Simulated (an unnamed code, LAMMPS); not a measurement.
# A vacancy of Zn at several sites of amorphous Cd20Zn18S38 (76 atoms)

At which site of amorphous Cd20Zn18S38 (76 atoms) does a vacancy of Zn cost least, and what about the site decides it?

Program: the unnamed code. Level of theory: Kohn-Sham DFT, PBE, PAW (set soft_2), plane waves. Results are calculated unless marked as measured.

**1. Set-up**

The cell holds 76 atoms: 20 Cd, 18 Zn and 38 S. Cell: a = 12.063 Å, b = 12.063 Å, c = 12.063 Å, α = 90.0°, β = 90.0°, γ = 90.0°. 76 atoms (20 Cd, 18 Zn, 38 S) placed at random at 4.39 g/cm³, melted at 2500 K for 10 ps at fixed volume with the Stillinger-Weber II-VI potential (Zhou et al., Phys. Rev. B 88, 085309 (2013)). Quenched from 2500 K to 500 K at 5 K/ps and fixed volume, annealed at 900 K for 20 ps, held 5 ps.

What the set-up can't give: The quench rate of 5 K/ps is many orders above laboratory rates, so the cell is likely richer in defects and strain than a real sample. The network of bonds at the start is that of the classical potential that made the cell, and needn't be the one that DFT or experiment would give. Only the Γ point is sampled, in a cell whose shortest periodic width is 12 Å.

**2. Single point at the start**

A single point comes first, to see the forces before anything moves.

input.yaml reads:

```yaml
crystal:
  lattice:
    - [12.0635, 0.0, 0.0]
    - [0.0, 12.0635, 0.0]
    - [0.0, 0.0, 12.0635]
  atoms:
    - { symbol: Cd, position: [0.58317, 0.05801, 0.77116] }
    - { symbol: Cd, position: [0.27391, 0.31901, 0.1501] }
    - { symbol: Cd, position: [0.97855, 0.75246, 0.98707] }
    - { symbol: Cd, position: [0.05227, 0.92262, 0.46433] }
    - { symbol: Cd, position: [0.89112, 0.72522, 0.44361] }
    - { symbol: Cd, position: [0.11653, 0.20063, 0.58214] }
    - { symbol: Cd, position: [0.69435, 0.21205, 0.14543] }
    - { symbol: Cd, position: [0.3215, 0.77467, 0.47615] }
    - { symbol: Cd, position: [0.59125, 0.88842, 0.60637] }
    - { symbol: Cd, position: [0.31262, 0.32617, 0.79817] }
    - { symbol: Cd, position: [0.99437, 0.23772, 0.28242] }
    - { symbol: Cd, position: [0.86833, 0.93451, 0.26341] }
    - { symbol: Cd, position: [0.11097, 0.56163, 0.66806] }
    - { symbol: Cd, position: [0.86032, 0.20014, 0.80249] }
    - { symbol: Cd, position: [0.61102, 0.62571, 0.45633] }
    - { symbol: Cd, position: [0.88923, 0.91191, 0.70872] }
    - { symbol: Cd, position: [0.06432, 0.58346, 0.26642] }
    - { symbol: Cd, position: [0.72742, 0.94146, 0.00728] }
    - { symbol: Cd, position: [0.98395, 0.4039, 0.00636] }
    - { symbol: Cd, position: [0.23067, 0.58987, 0.97222] }
    - { symbol: Zn, position: [0.46208, 0.79704, 0.97094] }
    - { symbol: Zn, position: [0.29762, 0.05967, 0.31403] }
    - { symbol: Zn, position: [0.75165, 0.11329, 0.49492] }
    - { symbol: Zn, position: [0.36278, 0.41696, 0.47685] }
    - { symbol: Zn, position: [0.54801, 0.91844, 0.26261] }
    - { symbol: Zn, position: [0.42069, 0.62114, 0.72406] }
    - { symbol: Zn, position: [0.41198, 0.1376, 0.52064] }
    - { symbol: Zn, position: [0.6029, 0.3625, 0.65843] }
    - { symbol: Zn, position: [0.8421, 0.4126, 0.53226] }
    - { symbol: Zn, position: [0.4161, 0.60669, 0.20786] }
    - { symbol: Zn, position: [0.72196, 0.6196, 0.15805] }
    - { symbol: Zn, position: [0.57793, 0.3497, 0.29866] }
    - { symbol: Zn, position: [0.70564, 0.65376, 0.83109] }
    - { symbol: Zn, position: [0.23506, 0.84223, 0.1642] }
    - { symbol: Zn, position: [0.08285, 0.07739, 0.03062] }
    - { symbol: Zn, position: [0.22507, 0.86357, 0.80481] }
    - { symbol: Zn, position: [0.51407, 0.45396, 0.98243] }
    - { symbol: Zn, position: [0.41424, 0.07533, 0.01517] }
    - { symbol: S, position: [0.99291, 0.41705, 0.37381] }
    - { symbol: S, position: [0.07893, 0.26259, 0.11333] }
    - { symbol: S, position: [0.66174, 0.42989, 0.47778] }
    - { symbol: S, position: [0.3028, 0.13527, 0.68471] }
    - { symbol: S, position: [0.57203, 0.49712, 0.17964] }
    - { symbol: S, position: [0.59206, 0.6823, 0.6623] }
    - { symbol: S, position: [0.92048, 0.58843, 0.60679] }
    - { symbol: S, position: [0.25534, 0.03129, 0.11532] }
    - { symbol: S, position: [0.44651, 0.95544, 0.44663] }
    - { symbol: S, position: [0.4224, 0.60148, 0.40097] }
    - { symbol: S, position: [0.7904, 0.91372, 0.53317] }
    - { symbol: S, position: [0.24476, 0.52502, 0.17153] }
    - { symbol: S, position: [0.43029, 0.43496, 0.66058] }
    - { symbol: S, position: [0.39783, 0.95735, 0.86003] }
    - { symbol: S, position: [0.88351, 0.23308, 0.59686] }
    - { symbol: S, position: [0.41676, 0.61182, 0.90953] }
    - { symbol: S, position: [0.66175, 0.45718, 0.84058] }
    - { symbol: S, position: [0.16965, 0.40074, 0.53544] }
    - { symbol: S, position: [0.1672, 0.77227, 0.97959] }
    - { symbol: S, position: [0.88458, 0.729, 0.80441] }
    - { symbol: S, position: [0.16175, 0.783, 0.33634] }
    - { symbol: S, position: [0.1264, 0.09469, 0.39959] }
    - { symbol: S, position: [0.93505, 0.93805, 0.06991] }
    - { symbol: S, position: [0.07246, 0.16809, 0.8459] }
    - { symbol: S, position: [0.38797, 0.26531, 0.34686] }
    - { symbol: S, position: [0.42282, 0.79379, 0.16992] }
    - { symbol: S, position: [0.25952, 0.71088, 0.66928] }
    - { symbol: S, position: [0.91704, 0.59724, 0.10255] }
    - { symbol: S, position: [0.1286, 0.44366, 0.84544] }
    - { symbol: S, position: [0.8035, 0.30229, 0.96715] }
    - { symbol: S, position: [0.59669, 0.17732, 0.60199] }
    - { symbol: S, position: [0.09957, 0.96471, 0.69703] }
    - { symbol: S, position: [0.76894, 0.02544, 0.83373] }
    - { symbol: S, position: [0.40533, 0.27687, 0.99116] }
    - { symbol: S, position: [0.58564, 0.04507, 0.10726] }
    - { symbol: S, position: [0.65192, 0.74931, 0.0006] }
    - { symbol: S, position: [0.69249, 0.77987, 0.29919] }
    - { symbol: S, position: [0.80949, 0.13355, 0.30842] }
kpoints:
  mp_grid: { grid: [1, 1, 1] }
hamiltonian:
  xc: pbe
scf:
  occupations: { method: gaussian, width: 0.05 }
output:
  forces: true
```

Run with:

```bash
> dft run input.yaml --threads 4 --pin off --max-ram 8192MiB --backend cpu --events-out ev --progress --plain --runs-dir out
```

Numbers of over 12 decimals in the logs are rounded to 6 here.

Log:

```text
[...]
Pseudopotentials: kind: paw
Pseudopotential: Cd, paw, valence charge 20, recommended cutoff 420 eV (normal), Cd.paw
Pseudopotential: Zn, paw, valence charge 12, recommended cutoff 420 eV (normal), Zn.paw
Pseudopotential: S, paw, valence charge 6, recommended cutoff 420 eV (normal), S.paw
[... 5 lines on functional and potentials left out ...]
Crystal: 76 atoms, lattice volume = 1755.577 Å³
Basis set: ecut = 420 eV, 34457 PW (Γ), exchange–correlation on 162×162×162 points (8 copies of the dense FFT grid, shifted against one another)
Bands: 498, of which v1, the nominal top of the filled ones, is band 422 counted from 1 (421 counted from 0)
Symmetry: 1 space group operations
Space group: P1 (ITA 1), of the structure as read, at distance tolerance 1.2e-4 Å
k-points: 1
[... 7 lines on functional and potentials left out ...]
Initial density: superposition of atomic densities (neutral atoms: chi_scale 0, normalization atom), corrected by the library's trained network
Initial wavefunctions: pseudopotential atomic-orbital guess
[...]
SCF iter   1: F=—  HF=-259142.390241 eV  |F-HF|=—  |Δ(HF+E_count)|=         —  Δρ=4.33e-3  dr2=1.24e0  ethr=1.77e-3  ⟨swp⟩=6.0  Hψ=1774  notcnv=0  defer=18
preconditioner: auto → LDOS  [insulator: Δε(μ)=0.138 eV  Ē_g=10.221 eV  σ=0.050 eV  W_gap=0.95  n_scr=436 (ndim 8)  ℏωp=23.2 eV  f_vac=0.074  D(μ)=6.76/eV (n_scr^D=18)  ε∞_Penn≈6.1  β→1.0]
SCF iter   2: F=—  HF=-259142.654414 eV  |F-HF|=—  |Δ(HF+E_count)|=   2.64e-1  Δρ=7.02e-3  dr2=5.36e0  ethr=1.47e-4  ⟨swp⟩=3.0  Hψ=893  notcnv=0  defer=69
SCF iter   3: F=—  HF=-259142.336350 eV  |F-HF|=—  |Δ(HF+E_count)|=   3.18e-1  Δρ=1.97e-3  dr2=4.32e-1  ethr=1.47e-4  ⟨swp⟩=2.0  Hψ=740  notcnv=0  defer=69
SCF iter   4: F=—  HF=-259142.308881 eV  |F-HF|=—  |Δ(HF+E_count)|=   2.75e-2  Δρ=8.93e-4  dr2=5.13e-2  ethr=5.12e-5  ⟨swp⟩=1.0  Hψ=563  notcnv=0  defer=56
automatic band count: iteration 4 solves 489 bands in place of 498: the levels show a gap, and the empty bands left out lie too high to hold charge; the band table lists the bands solved (type scf.n_extra_bands for more)
SCF iter   5: F=—  HF=-259142.304772 eV  |F-HF|=—  |Δ(HF+E_count)|=   4.11e-3  Δρ=4.04e-4  dr2=8.67e-3  ethr=6.08e-6  ⟨swp⟩=2.0  Hψ=503  notcnv=0  defer=56
SCF iter   6: F=—  HF=-259142.304257 eV  |F-HF|=—  |Δ(HF+E_count)|=   5.15e-4  Δρ=2.78e-4  dr2=3.22e-3  ethr=1.03e-6  ⟨swp⟩=2.0  Hψ=741  notcnv=0  defer=56
[...]
SCF iter  18: F=—  HF=-259142.307114 eV  |F-HF|=—  |Δ(HF+E_count)|=   1.19e-8  Δρ=1.89e-6  dr2=1.42e-7  ethr=2.57e-11  ⟨swp⟩=2.0  Hψ=633  notcnv=0  defer=56
SCF iter  19: F=-259142.307114 eV  HF=-259142.307114 eV  |F-HF|=7.58e-8  |Δ(HF+E_count)|=   1.16e-8  Δρ=1.44e-6  dr2=8.72e-8  ethr=1.18e-11  ⟨swp⟩=3.0  Hψ=1233  notcnv=0
SCF 1 converged in 19 iterations: F = -259142.307114 eV  dr2 = 8.72e-8
[...]
SCF converged after 19 iterations
Free energy (F): -259142.307114 eV
Harris-Foulkes:  -259142.307114 eV  (|F-HF|=7.58e-8)
Internal energy: -259142.272057 eV  (E = F + TS)
E sigma→0 (E₀):  -259142.289586 eV
Entropy (-TS):   -0.035057 eV (-0.461 meV/atom)
Fermi energy:    7.013721 eV
--- Per-component energies (eV) ---
[...]
Σ components = -259142.307114   (vs F -259142.307114, Δ=0.00e0)
--- Forces (eV/Å), atoms counted from 1 ---
  atom   1  Cd    -1.16143323    -0.07291756     0.10678159
  atom   2  Cd     0.26942478     0.04488404     0.13370982
  atom   3  Cd    -1.95261318    -0.11456842    -0.58975471
  atom   4  Cd    -0.20010328    -0.82040228     0.73295223
[...]
atom  76  S     -0.12153936    -0.14885995     0.29448539
  max |Σ_I F_I| component: 1.47e-5 eV/Å
```

Elapsed: 43 s, on 4 threads of Arm Neoverse V2, shared host; peak memory 2.5 GiB.

Reading the cycles: dr2 is the Hartree energy of the density residual (eV), the measure of convergence; HF is the Harris–Foulkes estimate of the energy, which meets the free energy F at convergence.

The r.m.s. force at the start is 0.59 eV/Å.

**3. Relaxation**

With the cell held, the atoms are moved downhill towards a nearby minimum.

input.yaml reads:

```yaml
crystal:
  lattice:
    - [12.0635, 0.0, 0.0]
    - [0.0, 12.0635, 0.0]
    - [0.0, 0.0, 12.0635]
  atoms:
    [... the 76 atom lines of step 2 ...]
kpoints:
  mp_grid: { grid: [1, 1, 1] }
hamiltonian:
  xc: pbe
scf:
  occupations: { method: gaussian, width: 0.05 }
output:
  forces: true
relax:
  f_tol: 0.05
  max_steps: 120
```

Log:

```text
[...]
Crystal: 76 atoms, lattice volume = 1755.577 Å³
Basis set: ecut = 420 eV, 34457 PW (Γ), exchange–correlation on 162×162×162 points (8 copies of the dense FFT grid, shifted against one another)
Bands: 507, of which v1, the nominal top of the filled ones, is band 422 counted from 1 (421 counted from 0)
Symmetry: 1 space group operations
[...]
k-points: 1
[...]
SCF iter   1: F=—  HF=-259142.391022 eV  |F-HF|=—  |Δ(HF+E_count)|=         —  Δρ=4.33e-3  dr2=1.24e0  ethr=1.77e-3  ⟨swp⟩=6.0  Hψ=1831  notcnv=0  defer=19
[...]
SCF iter  10: F=—  HF=-259142.307136 eV  |F-HF|=—  |Δ(HF+E_count)|=   5.30e-5  Δρ=5.29e-5  dr2=1.24e-4  ethr=4.66e-8  ⟨swp⟩=2.0  Hψ=738  notcnv=0  defer=70
SCF iter  11: F=-259142.307081 eV  HF=-259142.307121 eV  |F-HF|=4.01e-5  |Δ(HF+E_count)|=   1.52e-5  Δρ=3.16e-5  dr2=4.62e-5  ethr=7.41e-9  ⟨swp⟩=2.0  Hψ=1409  notcnv=0
SCF 1 converged in 11 iterations: F = -259142.307081 eV  dr2 = 4.62e-5
[...]
relax step   1: F+E_penalty+E_count = -259142.30708070 eV  Δ(F+E_penalty+E_count) = +0.000e0 eV  max|allowed force component| = 2.180e0 eV/Å  Δτ_max = 0.0000 Å  (11 SCF iters, dr2 threshold 6.25e-5 eV, accepted)
[...]
relax step   2: F+E_penalty+E_count = -259146.87986196 eV  Δ(F+E_penalty+E_count) = -4.573e0 eV  max|allowed force component| = 8.044e-1 eV/Å  Δτ_max = 0.1948 Å  (9 SCF iters, dr2 threshold 1.00e-4 eV, accepted)
[...]
relax step   3: F+E_penalty+E_count = -259148.85612719 eV  Δ(F+E_penalty+E_count) = -1.976e0 eV  max|allowed force component| = 1.034e0 eV/Å  Δτ_max = 0.1975 Å  (9 SCF iters, dr2 threshold 4.04e-5 eV, accepted)
relax step   4: F+E_penalty+E_count = -259149.73097210 eV  Δ(F+E_penalty+E_count) = -8.748e-1 eV  max|allowed force component| = 1.045e0 eV/Å  Δτ_max = 0.2000 Å  (7 SCF iters, dr2 threshold 1.00e-4 eV, accepted)
relax step   5: F+E_penalty+E_count = -259150.06736778 eV  Δ(F+E_penalty+E_count) = -3.364e-1 eV  max|allowed force component| = 2.033e0 eV/Å  Δτ_max = 0.1944 Å  (6 SCF iters, dr2 threshold 1.00e-4 eV, accepted)
relax step   6: F+E_penalty+E_count = -259150.60387868 eV  Δ(F+E_penalty+E_count) = -5.365e-1 eV  max|allowed force component| = 9.565e-1 eV/Å  Δτ_max = 0.2000 Å  (6 SCF iters, dr2 threshold 1.00e-4 eV, accepted)
relax step   7: F+E_penalty+E_count = -259150.88465574 eV  Δ(F+E_penalty+E_count) = -2.808e-1 eV  max|allowed force component| = 1.995e-1 eV/Å  Δτ_max = 0.1950 Å  (6 SCF iters, dr2 threshold 1.00e-4 eV, accepted)
relax step   8: F+E_penalty+E_count = -259150.99578231 eV  Δ(F+E_penalty+E_count) = -1.111e-1 eV  max|allowed force component| = 2.212e-1 eV/Å  Δτ_max = 0.1912 Å  (10 SCF iters, accepted)
relax step   9: F+E_penalty+E_count = -259151.06616700 eV  Δ(F+E_penalty+E_count) = -7.038e-2 eV  max|allowed force component| = 2.451e-1 eV/Å  Δτ_max = 0.1918 Å  (8 SCF iters, dr2 threshold 3.06e-6 eV, accepted)
relax step  10: F+E_penalty+E_count = -259151.12871809 eV  Δ(F+E_penalty+E_count) = -6.255e-2 eV  max|allowed force component| = 1.594e-1 eV/Å  Δτ_max = 0.2000 Å  (6 SCF iters, dr2 threshold 6.01e-5 eV, accepted)
relax step  11: F+E_penalty+E_count = -259151.15173051 eV  Δ(F+E_penalty+E_count) = -2.301e-2 eV  max|allowed force component| = 8.159e-2 eV/Å  Δτ_max = 0.1949 Å  (6 SCF iters, dr2 threshold 1.07e-5 eV, accepted)
relax step  12: F+E_penalty+E_count = -259151.13999895 eV  Δ(F+E_penalty+E_count) = +1.173e-2 eV  max|allowed force component| = 1.719e-1 eV/Å  Δτ_max = 0.2000 Å  (10 SCF iters, rejected (line search))
[...]
relax step  13: F+E_penalty+E_count = -259151.16380122 eV  Δ(F+E_penalty+E_count) = -1.207e-2 eV  max|allowed force component| = 2.622e-2 eV/Å  Δτ_max = 0.1000 Å  (10 SCF iters, accepted)
SCF converged after 10 iterations
Free energy (F): -259151.163801 eV
[...]
Internal energy: -259151.163801 eV  (E = F + TS)
E sigma→0 (E₀):  -259151.163801 eV
Fermi energy:    6.918574 eV
[...]
Σ components = -259151.163801   (vs F -259151.163801, Δ=0.00e0)
--- Forces (eV/Å), atoms counted from 1 ---
  atom   1  Cd    -0.00651908     0.00634820    -0.00321337
  atom   2  Cd     0.00687413    -0.00003335     0.00632109
  atom   3  Cd     0.00719044    -0.01410526     0.01037733
  atom   4  Cd     0.00949283     0.00930787     0.00921571
[...]
atom  76  S     -0.00363271    -0.02441037    -0.00878928
  max |Σ_I F_I| component: 3.30e-5 eV/Å
--- Relaxed structure (13 steps of the walk, 12 accepted, 0 SCFs on fresh bases) ---
  F+E_penalty+E_count = -259151.16380122 eV   max|allowed force component| = 2.622e-2 eV/Å
  atoms:
    - { symbol: Cd, position: [0.547153, 0.056307, 0.767265] }
    - { symbol: Cd, position: [0.275771, 0.312827, 0.118505] }
    - { symbol: Cd, position: [0.965728, 0.760893, 1.005804] }
    - { symbol: Cd, position: [0.065984, 0.897482, 0.460084] }
[...]
- { symbol: S, position: [0.819210, 0.155691, 0.338332] }
```

It took 4.8 min on 4 threads; peak memory 2.5 GiB.

The relaxation converged after 13 steps, 8.86 eV below its start, with a largest force component of 0.026 eV/Å.

**4. Single point at the relaxed geometry**

One more single point at the end of the walk gives the fuller output and checks the residual forces.

input.yaml reads:

```yaml
crystal:
  lattice:
    - [12.0635, 0.0, 0.0]
    - [0.0, 12.0635, 0.0]
    - [0.0, 0.0, 12.0635]
  atoms:
    - { symbol: Cd, position: [0.54715, 0.05631, 0.76727] }
    - { symbol: Cd, position: [0.27577, 0.31283, 0.1185] }
    - { symbol: Cd, position: [0.96573, 0.76089, 0.0058] }
    - { symbol: Cd, position: [0.06598, 0.89748, 0.46008] }
    - { symbol: Cd, position: [0.87575, 0.75701, 0.42485] }
    - { symbol: Cd, position: [0.10183, 0.14316, 0.62814] }
    [... 64 atom lines left out ...]
    - { symbol: S, position: [0.75011, 0.02937, 0.8308] }
    - { symbol: S, position: [0.41447, 0.26687, 0.97053] }
    - { symbol: S, position: [0.58861, 0.03351, 0.13498] }
    - { symbol: S, position: [0.67598, 0.73222, 0.98045] }
    - { symbol: S, position: [0.69116, 0.74959, 0.30464] }
    - { symbol: S, position: [0.81921, 0.15569, 0.33833] }
kpoints:
  mp_grid: { grid: [1, 1, 1] }
hamiltonian:
  xc: pbe
scf:
  occupations: { method: gaussian, width: 0.05 }
output:
  forces: true
  stress: true
  populations: intrinsic
  dos:
    method: { smearing: { sigma: 0.1 } }
    de: 0.1
    projected: { site_lists: { Cd: [Cd], S: [S], Zn: [Zn] } }
  eigenvalues: true
  write_density: true
  write_potential: true
  volumetric_format: npy
  elf: true
```

Log:

```text
[...]
Crystal: 76 atoms, lattice volume = 1755.577 Å³
Basis set: ecut = 420 eV, 34457 PW (Γ), exchange–correlation on 162×162×162 points (8 copies of the dense FFT grid, shifted against one another)
Bands: 507, of which v1, the nominal top of the filled ones, is band 422 counted from 1 (421 counted from 0)
Symmetry: 1 space group operations
[...]
k-points: 1
[...]
SCF iter   1: F=—  HF=-259151.178134 eV  |F-HF|=—  |Δ(HF+E_count)|=         —  Δρ=1.50e-3  dr2=1.26e-1  ethr=1.77e-3  ⟨swp⟩=6.0  Hψ=2058  notcnv=0  defer=17
[...]
SCF iter  10: F=-259151.163800 eV  HF=-259151.163800 eV  |F-HF|=2.71e-8  |Δ(HF+E_count)|=   1.70e-7  Δρ=8.42e-7  dr2=2.56e-8  ethr=1.18e-11  ⟨swp⟩=14.0  Hψ=3768  notcnv=0
SCF 1 converged in 10 iterations: F = -259151.163800 eV  dr2 = 2.56e-8
[...]
SCF converged after 10 iterations
Free energy (F): -259151.163800 eV
[...]
Internal energy: -259151.163800 eV  (E = F + TS)
E sigma→0 (E₀):  -259151.163800 eV
Fermi energy:    6.918590 eV
[...]
--- Forces (eV/Å), atoms counted from 1 ---
  atom   1  Cd    -0.00659338     0.00630929    -0.00331278
  atom   2  Cd     0.00673180    -0.00005116     0.00647062
  atom   3  Cd     0.00729464    -0.01389689     0.01074958
  atom   4  Cd     0.00966274     0.00959564     0.00958869
  atom   5  Cd     0.00099908    -0.00485511    -0.00245516
  atom   6  Cd    -0.00018642     0.00111885     0.01544021
  atom   7  Cd    -0.00555714    -0.00134819     0.00595978
  atom   8  Cd    -0.00254931     0.01385033    -0.00433967
  atom   9  Cd    -0.00140084     0.01737337    -0.01127682
  atom  10  Cd    -0.00204020    -0.00707326     0.01058606
  atom  11  Cd    -0.00884466    -0.01687155    -0.01180705
  atom  12  Cd     0.01660283     0.01109905     0.02389594
  atom  13  Cd     0.01277843    -0.01454241     0.01326884
  atom  14  Cd    -0.00096418    -0.00763542    -0.00611214
[...]
atom  75  S     -0.01287340    -0.00357954    -0.01832084
  atom  76  S     -0.00374392    -0.02421990    -0.00858112
  max |Σ_I F_I| component: 1.90e-5 eV/Å
--- Stress (GPa, compression-positive) ---
       -0.423727      -0.236195       0.005746
       -0.236195      -0.316114       0.733534
        0.005746       0.733534      -0.052913
  P = ⅓ Tr σ = -0.2643 GPa (-2.643 kbar)
--- Band table (eV) ---
[...]
--- intrinsic populations: 76 sites ---
  site symbol       q [e]
     0     Cd     18.8417
     1     Cd     18.7899
     2     Cd     18.7826
[...]
75      S      7.2458
  spilling = -0.000000 (of n_electrons = 844.000000)
```

The job ended after 43 s (4 threads; peak memory 2.6 GiB).

Read from the output:

```
free energy                                      : -259151.1638 eV
free energy per atom                             : -3409.8837 eV/atom
SCF cycles                                       : 10
pressure                                         : -0.2643 GPa
r.m.s. force component                           : 0.0095 eV/Å
longest force                                    : 0.03841 eV/Å
Fermi energy                                     : 6.919 eV
gap (highest filled to lowest empty level) : 1.052 eV
```

(Continued in part 2 of 3.)

[Logs are printed without paths, hosts, clocks, repeated set-up lines and the standing remarks that a program may print on its own settings, such as how far it seeks lower states.]

[Hosts, paths, dates, database ids (printed as entryN), source tags and the programs' standing remarks are cut or masked in the printed files.]
